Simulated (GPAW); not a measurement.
Consider FeB (Cmcm).

```xyz
4
Lattice="1.4525 -3.7919 0.0000 1.4525 3.7919 0.0000 0.0000 0.0000 2.9208" Properties=species:S:1:pos:R:3 pbc="T T T"
Fe    1.4525    2.6864    0.7302
Fe    1.4525   -2.6864    2.1906
B     1.4525    0.5052    0.7302
B     1.4525   -0.5052    2.1906
```

Absorber: atom 1, with 4 B at 2.15 Å, 2 B at 2.17 Å and 1 B at 2.18 Å (7-fold, site symmetry m2m). Method: GPAW, LDA, excited-electron core hole (neutral cell), 16-atom cell with 5.0 Å between holes, 5×5×4 k points, dipole transitions, Gaussian full width 1.25 eV up to 4 eV, rising linearly to 3.5 eV at 25 eV.

**Question.** What does the Fe K edge look like?

Main maxima up to 30 eV above the zero (height): 3.5 eV (0.35) and 18.7 eV (2.22). A K edge sees empty p states. The first eV above the zero hold little dipole weight, as the lowest empty bands are of d character; the main edge, of 4p character, rises through 0.6 near 8 eV above the zero. The total-energy difference is 7091.50 eV. The tabulated edge of the element is 7112 eV. The functional leaves an error in such absolute values: in the free atom LDA prices this hole 16.1 eV below PBE (computed apart), and PBE is itself good to a few eV.

The Fe K spectrum (energy from the lowest empty level; intensity scaled to a mean of 1 over the first 20 eV; polarised curves are means over the symmetry-equivalent atoms):

| E (eV) | isotropic | ε ∥ x | ε ∥ y | ε ∥ z |
| --- | --- | --- | --- | --- |
| -2.0 | 0.00 | 0.00 | 0.00 | 0.00 |
| -1.0 | 0.01 | 0.01 | 0.01 | 0.01 |
| 0.0 | 0.14 | 0.16 | 0.11 | 0.14 |
| 1.0 | 0.30 | 0.33 | 0.24 | 0.32 |
| 2.0 | 0.32 | 0.30 | 0.27 | 0.38 |
| 3.0 | 0.33 | 0.34 | 0.35 | 0.31 |
| 4.0 | 0.33 | 0.33 | 0.36 | 0.31 |
| 5.0 | 0.24 | 0.26 | 0.15 | 0.32 |
| 6.0 | 0.24 | 0.32 | 0.09 | 0.29 |
| 7.0 | 0.40 | 0.49 | 0.22 | 0.49 |
| 8.0 | 0.60 | 0.67 | 0.41 | 0.73 |
| 9.0 | 0.70 | 0.74 | 0.61 | 0.74 |
| 10.0 | 0.88 | 0.80 | 1.04 | 0.81 |
| 11.0 | 1.13 | 0.93 | 1.41 | 1.03 |
| 12.0 | 1.17 | 1.08 | 1.22 | 1.21 |
| 13.0 | 1.17 | 1.23 | 0.99 | 1.30 |
| 14.0 | 1.32 | 1.41 | 1.14 | 1.41 |
| 15.0 | 1.52 | 1.55 | 1.45 | 1.56 |
| 16.0 | 1.77 | 1.72 | 1.91 | 1.69 |
| 17.0 | 2.03 | 1.88 | 2.42 | 1.80 |
| 18.0 | 2.19 | 1.94 | 2.60 | 2.02 |
| 19.0 | 2.21 | 2.02 | 2.36 | 2.26 |
| 20.0 | 2.11 | 2.09 | 2.01 | 2.23 |
| 21.0 | 1.83 | 1.95 | 1.73 | 1.82 |
| 22.0 | 1.43 | 1.60 | 1.43 | 1.25 |
| 23.0 | 1.08 | 1.27 | 1.14 | 0.83 |
| 24.0 | 0.92 | 1.09 | 0.98 | 0.68 |
| 25.0 | 0.91 | 1.06 | 0.93 | 0.74 |
| 26.0 | 0.99 | 1.09 | 0.95 | 0.93 |
| 27.0 | 1.12 | 1.18 | 1.02 | 1.15 |
| 28.0 | 1.28 | 1.31 | 1.16 | 1.36 |
| 29.0 | 1.43 | 1.46 | 1.32 | 1.51 |
| 30.0 | 1.52 | 1.57 | 1.40 | 1.59 |
| 31.0 | 1.53 | 1.61 | 1.39 | 1.61 |
| 32.0 | 1.51 | 1.59 | 1.35 | 1.58 |

The hole lies in one spin channel, while the script sums the empty states of both and takes the lower zero; where the two channels are split, this blurs and shifts the curve. Quadrupole 1s→3d transitions, which feed the pre-edge, are not in the dipole spectrum. The spins start ferromagnetically in a simple order, which needn't be the measured one; gap and edge can depend on it. The holes are only 5.0 Å apart, so the shape is probably not converged with cell size; no larger cell was run here. The mesh is coarse (0.30 Å⁻¹ between points), so small maxima may be mesh ripples. Lifetime broadening is put in by hand, and intensities beyond about 20 eV depend on it and on the partial waves. The structure is a computed Materials Project entry and may be a hypothetical form.

Measured cost of the runs behind these results (GPAW, LDA, spin-polarised, FeB, cutoff 430 eV), all on 4 MPI ranks of Intel Xeon Platinum 8375C at 2.90GHz (Ice Lake), shared host:

| run | atoms | k-mesh | spectrum's k-mesh | empty bands | core hole | wall time |
| --- | --- | --- | --- | --- | --- | --- |
| SCF | 4 | 9×9×8 | – | – | – | 36 s |
| core-level spectrum | 16 | 4×4×4 | 5×5×4 | 120 | XCH | 5.8 min |

[Banner, clock and machine lines of the logs are left out without a mark of their own.]

[Logs are printed without paths, hosts, clocks, repeated set-up lines and the standing remarks that a program may print on its own settings, such as how far it seeks lower states.]

[Hosts, paths, dates, database ids (printed as entryN), source tags and the programs' standing remarks are cut or masked in the printed files.]

[Lists of maxima count a maximum above −3 eV only where it reaches 4 % of the highest in the window and stands out from its surroundings by 2 % of it (1.5 % where it reaches 55 %); shoulders and weaker maxima are passed over, and of the rest the first, up to two pre-edge ones and the few strongest are named.]
